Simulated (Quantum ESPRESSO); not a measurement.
**GaN: band edges against volume**

How do the gap and the masses of GaN follow its volume? The cell was relaxed beforehand at this level; its volume lies 4.0 % over that of the starting entry.

Main program and level: Quantum ESPRESSO 7.5; DFT PBE, scalar-relativistic, plane waves, PseudoDojo norm-conserving pseudopotentials, table sr-pbe-0.4.1-standard.

The database entry behind the starting cell differs from later determinations by our own check (about 0.3 % short, ideal inner coordinate), so it need not match the best structure at ambient conditions.

**1. Starting point**

It takes space group P6_3mc (No. 186, hexagonal). Conventional cell: a = 3.219 Å, b = 3.219 Å, c = 5.244 Å, α = 90.00°, β = 90.00°, γ = 120.00°. Nearest to Ga lie 4 N at 1.97 to 1.98 Å. N has 4 Ga at 1.97 to 1.98 Å nearest. Farther neighbours and most contacts between anions are not listed.

**2. Ground state**

The ground state of the cell from which the strained cells are made.

scf.in

```
&control
   calculation = 'scf'
   prefix = 'x'
   outdir = './tmp'
   pseudo_dir = './pseudo'
   tprnfor = .true.
   tstress = .true.
/
&system
   ibrav = 0
   nat = 4
   ntyp = 2
   ecutwfc = 84.0
   occupations = 'fixed'
   nbnd = 20
/
&electrons
   conv_thr = 1.0d-12
   mixing_beta = 0.7
   electron_maxstep = 100
/
ATOMIC_SPECIES
 Ga     69.7230  Ga.upf
 N      14.0070  N.upf
CELL_PARAMETERS angstrom
     3.219190589    0.000000000    0.000000000
    -1.609595294    2.787900830    0.000000000
     0.000000000    0.000000000    5.243822959
ATOMIC_POSITIONS crystal
 Ga     0.333333333   0.666666667  -0.000867142
 Ga     0.666666667   0.333333333   0.499132858
 N      0.333333333   0.666666667   0.375867142
 N      0.666666667   0.333333333   0.875867142
K_POINTS automatic
 9 9 4 0 0 0
```

Launch:

```console
$ OMP_NUM_THREADS=1 mpirun -n 8 pw.x -nk 8 -in scf.in > scf.out
```

Log:

```text
Program PWSCF v.7.5

     This program is part of the open-source Quantum ESPRESSO suite
     for quantum simulation of materials; please cite
         "P. Giannozzi et al., J. Phys.:Condens. Matter 21 395502 (2009);
         "P. Giannozzi et al., J. Phys.:Condens. Matter 29 465901 (2017);
         "P. Giannozzi et al., J. Chem. Phys. 152 154105 (2020);
     in publications or presentations arising from this work. More details at

     Message from routine setup:
[...]
Total force =     0.000008     Total SCF correction =     0.000000

     Computing stress (Cartesian axis) and pressure

          total   stress  (Ry/bohr**3)                   (kbar)     P=        0.22
   0.00000144  -0.00000000   0.00000000            0.21       -0.00        0.00
  -0.00000000   0.00000144   0.00000000           -0.00        0.21        0.00
   0.00000000   0.00000000   0.00000162            0.00        0.00        0.24

     Writing all to output data dir ./tmp/x.save/ :
     XML data file, charge density, pseudopotentials, collected wavefunctions

   JOB DONE.
[key lines of the parts left out:]
!    total energy              =    -347.52272178 Ry
convergence has been achieved in  20 iterations
```

Elapsed: 11 s, on 8 MPI ranks of Arm Neoverse V2, shared host; peak memory 0.08 GiB.

A gap read on the k-mesh alone can miss the band edges.

Numbers from this step:

```
free energy                  : -4728.2875 eV
energy per atom              : -1182.0719 eV
volume per atom              : 11.77 Å³
pressure                     : 0.02200 GPa
gap on the ground-state mesh : 1.743 eV
```

At this level the gap is 1.74 eV on the k-mesh of the self-consistent run, which can miss the band edges.

**3. Cell, V/V0 = 1**

Only what the input leaves free is relaxed, among it some of the cell's degrees of freedom.

The unstrained member of the series.

relax.in, as its differences from scf.in of step 2:

```diff
@@ -1,3 +1,3 @@
 &control
-   calculation = 'scf'
+   calculation = 'vc-relax'
    prefix = 'x'
@@ -7,2 +7,5 @@
    tstress = .true.
+   forc_conv_thr = 1.5d-04
+   etot_conv_thr = 1.0d-06
+   nstep = 40
 /
@@ -13,9 +16,16 @@
    ecutwfc = 84.0
-   occupations = 'fixed'
-   nbnd = 20
+   occupations = 'smearing'
+   smearing = 'gaussian'
+   degauss = 0.001
 /
 &electrons
-   conv_thr = 1.0d-12
+   conv_thr = 1.0d-10
    mixing_beta = 0.7
    electron_maxstep = 100
+/
+&ions
+/
+&cell
+   press_conv_thr = 0.1
+   cell_dofree = 'shape'
 /
```

Launch:

```console
$ OMP_NUM_THREADS=1 mpirun -n 8 pw.x -nk 8 -in relax.in > relax.out
```

Log:

```text
[banner, memory and clock lines left out]
Program PWSCF v.7.5

     Message from routine setup:
     using ibrav=0 with symmetry is DISCOURAGED, use correct ibrav instead

     G-vector sticks info

     bravais-lattice index     =            0
     lattice parameter (alat)  =       6.0834  a.u.
     unit-cell volume          =     317.5913 (a.u.)^3
     number of atoms/cell      =            4
     number of atomic types    =            2
[...]
Total force =     0.000009     Total SCF correction =     0.000003
     SCF correction compared to forces is large: reduce conv_thr to get better values

     Computing stress (Cartesian axis) and pressure

          total   stress  (Ry/bohr**3)                   (kbar)     P=        0.21
[...]
-0.00000000   0.00000139   0.00000000           -0.00        0.20        0.00
   0.00000000   0.00000000   0.00000157            0.00        0.00        0.23

     XML data file, charge density, pseudopotentials, collected wavefunctions
[key lines of the parts left out:]
!    total energy              =    -347.52272177 Ry
the Fermi energy is    10.4174 ev
convergence has been achieved in  13 iterations
```

The job ended after 18 s (8 MPI ranks; peak memory 0.08 GiB; 2.4 min of CPU time).

Little changed from the start: no atom moved by 0.005 Å and no cell edge by 0.1 %.

The pressure is 0.02 GPa.

**4. Band edges, V/V0 = 1**

The curvature is taken from levels at small steps around each extremum, in 13 directions and at two step lengths.

bands.in

```
&control
  verbosity = 'high'
   calculation = 'bands'
   prefix = 'x'
   outdir = './tmp'
   pseudo_dir = './pseudo'
/
&system
  nbnd = 28
   ibrav = 0
   nat = 4
   ntyp = 2
   ecutwfc = 84.0
   occupations = 'smearing'
   smearing = 'gaussian'
   degauss = 0.001
/
&electrons
  diago_full_acc = .true.
  diago_thr_init = 1.0d-9
   conv_thr = 1.0d-10
   mixing_beta = 0.7
   electron_maxstep = 100
/
ATOMIC_SPECIES
 Ga     69.7230  Ga.upf
 N      14.0070  N.upf
CELL_PARAMETERS angstrom
     3.219190589    0.000000000    0.000000000
    -1.609595294    2.787900830    0.000000000
     0.000000000    0.000000000    5.243822959
ATOMIC_POSITIONS crystal
 Ga     0.333333333   0.666666667  -0.000867142
 Ga     0.666666667   0.333333333   0.499132858
 N      0.333333333   0.666666667   0.375867142
 N      0.666666667   0.333333333   0.875867142
K_POINTS crystal
 106
   0.000000000  0.000000000  0.000000000 1
   0.004098801 -0.002049400  0.000000000 1
   0.000000000  0.003549666  0.000000000 1
   0.000000000  0.000000000  0.006676643 1
   0.002898290  0.001060848  0.000000000 1
   0.002898290 -0.003959138  0.000000000 1
   0.002898290 -0.001449145  0.004721099 1
   0.002898290 -0.001449145 -0.004721099 1
      [... 98 more points cut here ...]
```

Launch:

```console
$ OMP_NUM_THREADS=1 mpirun -n 8 pw.x -nk 8 -in bands.in > bands.out
```

Log:

```text
[banner, memory and clock lines left out]
Program PWSCF v.7.5

     Atomic positions and unit cell read from directory:
     ./tmp/x.save/

     Message from routine setup:
     using ibrav=0 with symmetry is DISCOURAGED, use correct ibrav instead

     G-vector sticks info

     bravais-lattice index     =            0
     lattice parameter (alat)  =       6.0834  a.u.
     unit-cell volume          =     317.5913 (a.u.)^3
     number of atoms/cell      =            4
     number of atomic types    =            2
     number of electrons       =        36.00
[...]
21.6871  21.6882  24.6286  25.6783

          k = 0.0000 0.0041 0.0000 (  4067 PWs)   bands (ev):

[...]
21.6871  21.6882  24.6286  25.6783

          k = 0.0000 0.0000 0.0041 (  4067 PWs)   bands (ev):

[...]
21.6875  21.6875  24.6304  25.6800

     [... levels at further points cut ...]
          k = 0.0089-0.0089-0.0089 (  4073 PWs)   bands (ev):

[...]
-3.1393  -3.0497  -3.0495  -1.7504   3.3308   9.1670   9.1739  10.1200
    10.1558  10.1661  11.9329  14.2698  19.1921  19.9247  19.9388  20.7324
    21.6786  21.6886  24.6203  25.6726

     XML data file, pseudopotentials, collected wavefunctions
```

The job ended after 11 s (8 MPI ranks; peak memory 0.09 GiB).

Principal masses from central differences at 0.008 and 0.03 1/Å; none where several bands meet, where no mass tensor could be fitted or where the gap at the point is too small for a parabola; 0.04 and 0.08 1/Å away from Γ, extrapolated to zero step, since the plane-wave count jumps with k. Band extrema:

```tsv
band	point	k1	k2	k3	valleys in the zone	degeneracy	E - E_VBM (eV)	direct gap there (eV)	m1 (m_e)	m2 (m_e)	m3 (m_e)	DOS mass of one valley (m_e)	conductivity mass (m_e)	non-parabolicity (1/eV)
conduction	Γ	0	0	0	1	1	1.744	1.744	0.146	0.162	0.162	0.157	0.156	-
valence	Γ	0	0	0	1	2	0	1.744	-	-	-	-	-	-
```

The gap is 1.744 eV.

**5. Cell, V/V0 = 0.98**

The volume is imposed; shape and ions relax where symmetry leaves them free.

The cell differs from the one that the last finished run ended in (a 3.219 → 3.198 Å, b 3.219 → 3.198 Å, c 5.244 → 5.209 Å).

relax.in: that of step 3 with these lines changed.

```diff
@@ -35,5 +35,5 @@
 CELL_PARAMETERS angstrom
-     3.219190589    0.000000000    0.000000000
-    -1.609595294    2.787900830    0.000000000
-     0.000000000    0.000000000    5.243822959
+     3.197584632    0.000000000    0.000000000
+    -1.598792316    2.769189522    0.000000000
+     0.000000000    0.000000000    5.208628456
 ATOMIC_POSITIONS crystal
```

Launch:

```console
$ OMP_NUM_THREADS=1 mpirun -n 8 pw.x -nk 8 -in relax.in > relax.out
```

Log:

```text
[banner, memory and clock lines left out]
Program PWSCF v.7.5

     Message from routine setup:
     using ibrav=0 with symmetry is DISCOURAGED, use correct ibrav instead

     G-vector sticks info

     bravais-lattice index     =            0
     lattice parameter (alat)  =       6.0426  a.u.
     unit-cell volume          =     311.2395 (a.u.)^3
     number of atoms/cell      =            4
     number of atomic types    =            2
[...]
atom    4 type  2   force =    -0.00000000   -0.00000000   -0.00005715

     Total force =     0.000114     Total SCF correction =     0.000009

     Computing stress (Cartesian axis) and pressure

          total   stress  (Ry/bohr**3)                   (kbar)     P=       36.71
[...]
-0.00000000   0.00024945   0.00000000           -0.00       36.70        0.00
   0.00000000   0.00000000   0.00024983            0.00        0.00       36.75

     XML data file, charge density, pseudopotentials, collected wavefunctions
[key lines of the parts left out:]
!    total energy              =    -347.52193250 Ry
the Fermi energy is    10.7474 ev
convergence has been achieved in  11 iterations
```

Wall time 20 s (8 MPI ranks); peak memory 0.18 GiB; 2.6 min of CPU time.

Little changed from the start: no atom moved by 0.005 Å and no cell edge by 0.1 %.

The pressure is 3.67 GPa.

**6. Band edges, V/V0 = 0.98**

bands.in

```
&control
  verbosity = 'high'
   calculation = 'bands'
   prefix = 'x'
   outdir = './tmp'
   pseudo_dir = './pseudo'
/
&system
  nbnd = 28
   ibrav = 0
   nat = 4
   ntyp = 2
   ecutwfc = 84.0
   occupations = 'smearing'
   smearing = 'gaussian'
   degauss = 0.001
/
&electrons
  diago_full_acc = .true.
  diago_thr_init = 1.0d-9
   conv_thr = 1.0d-10
   mixing_beta = 0.7
   electron_maxstep = 100
/
ATOMIC_SPECIES
 Ga     69.7230  Ga.upf
 N      14.0070  N.upf
CELL_PARAMETERS angstrom
     3.197633555    0.000000000    0.000000000
    -1.598816777    2.769231890    0.000000000
     0.000000000    0.000000000    5.208469077
ATOMIC_POSITIONS crystal
 Ga     0.333333333   0.666666667  -0.000852913
 Ga     0.666666667   0.333333333   0.499147087
 N      0.333333333   0.666666667   0.375852913
 N      0.666666667   0.333333333   0.875852913
K_POINTS crystal
 106
   0.000000000  0.000000000  0.000000000 1
   0.004071353 -0.002035677  0.000000000 1
   0.000000000  0.003525896  0.000000000 1
   0.000000000  0.000000000  0.006631629 1
   0.002878882  0.001053744  0.000000000 1
   0.002878882 -0.003932625  0.000000000 1
   0.002878882 -0.001439441  0.004689270 1
   0.002878882 -0.001439441 -0.004689270 1
      [... 98 more points cut here ...]
```

Launch:

```console
$ OMP_NUM_THREADS=1 mpirun -n 8 pw.x -nk 8 -in bands.in > bands.out
```

Log:

```text
[banner, memory and clock lines left out]
Program PWSCF v.7.5

     Atomic positions and unit cell read from directory:
     ./tmp/x.save/

     G-vector sticks info

     bravais-lattice index     =            0
     lattice parameter (alat)  =       6.0426  a.u.
     unit-cell volume          =     311.2395 (a.u.)^3
     number of atoms/cell      =            4
     number of atomic types    =            2
     number of electrons       =        36.00
     number of Kohn-Sham states=           28
     kinetic-energy cutoff     =      84.0000  Ry
[...]
22.1597  22.1606  25.0584  26.1243

          k = 0.0000 0.0041 0.0000 (  4031 PWs)   bands (ev):

[...]
22.1594  22.1609  25.0584  26.1240

          k = 0.0000 0.0000 0.0041 (  4031 PWs)   bands (ev):

[...]
22.1597  22.1603  25.0602  26.1255

     [... levels at further points cut ...]
          k = 0.0088-0.0088-0.0088 (  4026 PWs)   bands (ev):

[...]
-2.8212  -2.7265  -2.7262  -1.4312   3.5208   9.4611   9.4683  10.4373
    10.4747  10.4850  12.3875  14.7213  19.6286  20.3619  20.3758  21.1902
    22.1513  22.1608  25.0498  26.1185

     XML data file, pseudopotentials, collected wavefunctions
```

Wall time 11 s (8 MPI ranks); peak memory 0.18 GiB.

Principal masses from central differences at 0.008 and 0.03 1/Å; none where several bands meet, where no mass tensor could be fitted or where the gap at the point is too small for a parabola; 0.04 and 0.08 1/Å away from Γ, extrapolated to zero step, since the plane-wave count jumps with k. Band extrema:

```tsv
band	point	k1	k2	k3	valleys in the zone	degeneracy	E - E_VBM (eV)	direct gap there (eV)	m1 (m_e)	m2 (m_e)	m3 (m_e)	DOS mass of one valley (m_e)	conductivity mass (m_e)	non-parabolicity (1/eV)
conduction	Γ	0	0	0	1	1	1.881	1.881	0.156	0.173	0.173	0.167	0.166	-
valence	Γ	0	0	0	1	2	0	1.881	-	-	-	-	-	-
```

The gap is 1.881 eV, +137 meV against the first member of the series.

**7. Cell, V/V0 = 1.02**

The cell differs from the one that the last finished run ended in (a 3.198 → 3.241 Å, b 3.198 → 3.241 Å, c 5.208 → 5.279 Å).

relax.in: that of step 5 with these lines changed.

```diff
@@ -35,5 +35,5 @@
 CELL_PARAMETERS angstrom
-     3.197584632    0.000000000    0.000000000
-    -1.598792316    2.769189522    0.000000000
-     0.000000000    0.000000000    5.208628456
+     3.240510353    0.000000000    0.000000000
+    -1.620255177    2.806364287    0.000000000
+     0.000000000    0.000000000    5.278551275
 ATOMIC_POSITIONS crystal
```

Launch:

```console
$ OMP_NUM_THREADS=1 mpirun -n 8 pw.x -nk 8 -in relax.in > relax.out
```

Log:

```text
[banner, memory and clock lines left out]
Program PWSCF v.7.5

     Message from routine setup:
     using ibrav=0 with symmetry is DISCOURAGED, use correct ibrav instead

     G-vector sticks info

     bravais-lattice index     =            0
     lattice parameter (alat)  =       6.1237  a.u.
     unit-cell volume          =     323.9432 (a.u.)^3
     number of atoms/cell      =            4
     number of atomic types    =            2
[...]
atom    4 type  2   force =    -0.00000000   -0.00000000    0.00005355

     Total force =     0.000107     Total SCF correction =     0.000002

     Computing stress (Cartesian axis) and pressure

          total   stress  (Ry/bohr**3)                   (kbar)     P=      -32.51
[...]
-0.00000000  -0.00022109   0.00000000           -0.00      -32.52        0.00
   0.00000000   0.00000000  -0.00022079            0.00        0.00      -32.48

     XML data file, charge density, pseudopotentials, collected wavefunctions
[key lines of the parts left out:]
!    total energy              =    -347.52201823 Ry
the Fermi energy is    10.0994 ev
convergence has been achieved in  13 iterations
```

Elapsed: 21 s, on 8 MPI ranks; peak memory 0.35 GiB.

Little changed from the start: no atom moved by 0.005 Å and no cell edge by 0.1 %.

The pressure is -3.25 GPa.

**8. Band edges, V/V0 = 1.02**

bands.in

```
&control
  verbosity = 'high'
   calculation = 'bands'
   prefix = 'x'
   outdir = './tmp'
   pseudo_dir = './pseudo'
/
&system
  nbnd = 28
   ibrav = 0
   nat = 4
   ntyp = 2
   ecutwfc = 84.0
   occupations = 'smearing'
   smearing = 'gaussian'
   degauss = 0.001
/
&electrons
  diago_full_acc = .true.
  diago_thr_init = 1.0d-9
   conv_thr = 1.0d-10
   mixing_beta = 0.7
   electron_maxstep = 100
/
ATOMIC_SPECIES
 Ga     69.7230  Ga.upf
 N      14.0070  N.upf
CELL_PARAMETERS angstrom
     3.240453311    0.000000000    0.000000000
    -1.620226656    2.806314887    0.000000000
     0.000000000    0.000000000    5.278737113
ATOMIC_POSITIONS crystal
 Ga     0.333333333   0.666666667  -0.000878750
 Ga     0.666666667   0.333333333   0.499121250
 N      0.333333333   0.666666667   0.375878750
 N      0.666666667   0.333333333   0.875878750
K_POINTS crystal
 106
   0.000000000  0.000000000  0.000000000 1
   0.004125873 -0.002062937  0.000000000 1
   0.000000000  0.003573111  0.000000000 1
   0.000000000  0.000000000  0.006721097 1
   0.002917433  0.001067855  0.000000000 1
   0.002917433 -0.003985288  0.000000000 1
   0.002917433 -0.001458716  0.004752533 1
   0.002917433 -0.001458716 -0.004752533 1
      [... 98 more points cut here ...]
```

Launch:

```console
$ OMP_NUM_THREADS=1 mpirun -n 8 pw.x -nk 8 -in bands.in > bands.out
```

Log:

```text
[banner, memory and clock lines left out]
Program PWSCF v.7.5

     Atomic positions and unit cell read from directory:
     ./tmp/x.save/

     G-vector sticks info

     bravais-lattice index     =            0
     lattice parameter (alat)  =       6.1237  a.u.
     unit-cell volume          =     323.9432 (a.u.)^3
     number of atoms/cell      =            4
     number of atomic types    =            2
     number of electrons       =        36.00
     number of Kohn-Sham states=           28
     kinetic-energy cutoff     =      84.0000  Ry
[...]
21.2311  21.2327  24.2130  25.2487

          k = 0.0000 0.0041 0.0000 (  4223 PWs)   bands (ev):

[...]
21.2314  21.2324  24.2129  25.2490

          k = 0.0000 0.0000 0.0041 (  4223 PWs)   bands (ev):

[...]
21.2314  21.2321  24.2146  25.2501

     [... levels at further points cut ...]
          k = 0.0089-0.0089-0.0089 (  4222 PWs)   bands (ev):

[...]
-3.4470  -3.3622  -3.3621  -2.0572   3.1478   8.8848   8.8913   9.8151
     9.8499   9.8601  11.4944  13.8350  18.7708  19.5033  19.5177  20.2906
    21.2225  21.2332  24.2050  25.2430

     XML data file, pseudopotentials, collected wavefunctions
```

The job ended after 12 s (8 MPI ranks; peak memory 0.35 GiB; 92 s of CPU time).

Principal masses from central differences at 0.008 and 0.03 1/Å; none where several bands meet, where no mass tensor could be fitted or where the gap at the point is too small for a parabola; 0.04 and 0.08 1/Å away from Γ, extrapolated to zero step, since the plane-wave count jumps with k. Band extrema:

```tsv
band	point	k1	k2	k3	valleys in the zone	degeneracy	E - E_VBM (eV)	direct gap there (eV)	m1 (m_e)	m2 (m_e)	m3 (m_e)	DOS mass of one valley (m_e)	conductivity mass (m_e)	non-parabolicity (1/eV)
conduction	Γ	0	0	0	1	1	1.609	1.609	0.137	0.151	0.151	0.146	0.146	-
valence	Γ	0	0	0	1	2	0	1.609	-	-	-	-	-	-
```

The gap is 1.609 eV, -134 meV against the first member of the series.

**9. Cell, V/V0 = 0.96**

The cell differs from the one that the last finished run ended in (a 3.240 → 3.176 Å, b 3.240 → 3.176 Å, c 5.279 → 5.173 Å).

relax.in: that of step 7 with these lines changed.

```diff
@@ -35,5 +35,5 @@
 CELL_PARAMETERS angstrom
-     3.240510353    0.000000000    0.000000000
-    -1.620255177    2.806364287    0.000000000
-     0.000000000    0.000000000    5.278551275
+     3.175682680    0.000000000    0.000000000
+    -1.587841340    2.750221875    0.000000000
+     0.000000000    0.000000000    5.172951799
 ATOMIC_POSITIONS crystal
```

Launch:

```console
$ OMP_NUM_THREADS=1 mpirun -n 8 pw.x -nk 8 -in relax.in > relax.out
```

Log:

```text
[banner, memory and clock lines left out]
Program PWSCF v.7.5

     Message from routine setup:
     using ibrav=0 with symmetry is DISCOURAGED, use correct ibrav instead

     G-vector sticks info

     bravais-lattice index     =            0
     lattice parameter (alat)  =       6.0012  a.u.
     unit-cell volume          =     304.8877 (a.u.)^3
     number of atoms/cell      =            4
     number of atomic types    =            2
[...]
atom    4 type  2   force =    -0.00000000    0.00000000   -0.00000691

     Total force =     0.000014     Total SCF correction =     0.000000

     Computing stress (Cartesian axis) and pressure

          total   stress  (Ry/bohr**3)                   (kbar)     P=       77.38
[...]
-0.00000000   0.00052592   0.00000000           -0.00       77.37        0.00
   0.00000000   0.00000000   0.00052619            0.00        0.00       77.40

     XML data file, charge density, pseudopotentials, collected wavefunctions
[key lines of the parts left out:]
!    total energy              =    -347.51947887 Ry
the Fermi energy is    11.0907 ev
convergence has been achieved in  14 iterations
```

Elapsed: 31 s, on 8 MPI ranks; peak memory 0.37 GiB.

Little changed from the start: no atom moved by 0.005 Å and no cell edge by 0.1 %.

The pressure is 7.74 GPa.

(Part 1 of 3 ends here.)

[Launcher and loader lines and one remark on files are left out of these logs.]

[Logs are printed without paths, hosts, clocks, repeated set-up lines and the standing remarks that a program may print on its own settings, such as how far it seeks lower states.]

[Hosts, paths, dates, database ids (printed as entryN), source tags and the programs' standing remarks are cut or masked in the printed files.]
